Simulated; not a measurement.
# Settings and their price: glassy Na2Si4O9 (210 atoms)

Density of this cell: 2.38 g/cm³. The cell holds 210 atoms: 28 Na, 126 O and 56 Si. Cell: a = 14.347 Å, b = 14.347 Å, c = 14.347 Å, α = 90.0°, β = 90.0°, γ = 90.0°. 210 atoms (28 Na, 126 O, 56 Si) placed at random at 2.38 g/cm³, melted at 4500 K for 20 ps at fixed volume with the Morse and Coulomb pair potential with partial charges (Pedone, Malavasi, Menziani, Cormack and Segre, J. Phys. Chem. B 110, 11780 (2006)). Quenched from 4500 K to 300 K at 20 K/ps and fixed volume, held 5 ps. The starting density is a measured one.

Geometry: as built.

Reference run: Kohn-Sham DFT, PBE, PAW (set soft_2), plane waves, cutoff 420 eV, Γ point, fixed occupations.

- r.m.s. force component: 1.196 eV/Å
- pressure: 4.266 GPa
- gap (highest filled to lowest empty level): 2.233 eV
- SCF cycles: 10
- time: 42 s on 16 threads of Arm Neoverse V2, shared host

Variants, in no order:
A. support functions high
B. functional r2SCAN (500 eV)
C. cutoff 200 eV
D. rPW86 exchange with PBE correlation+rVV10
E. own harder PAW set (930 eV)

**Question.** Rank the variants by how far their forces lie from the reference's, least first.

A, E, D, B, C.

| variant | Δ force, r.m.s. (meV/Å) | share of r.m.s. force (%) |
| --- | --- | --- |
| A. support functions high | 0.448 | 0.0375 |
| E. own harder PAW set (930 eV) | 5.77 | 0.482 |
| D. rPW86 exchange with PBE correlation+rVV10 | 49.1 | 4.10 |
| B. functional r2SCAN (500 eV) | 133 | 11.1 |
| C. cutoff 200 eV | 283 | 23.7 |

[Hosts, paths, dates, database ids (printed as entryN), source tags and the programs' standing remarks are cut or masked in the printed files.]
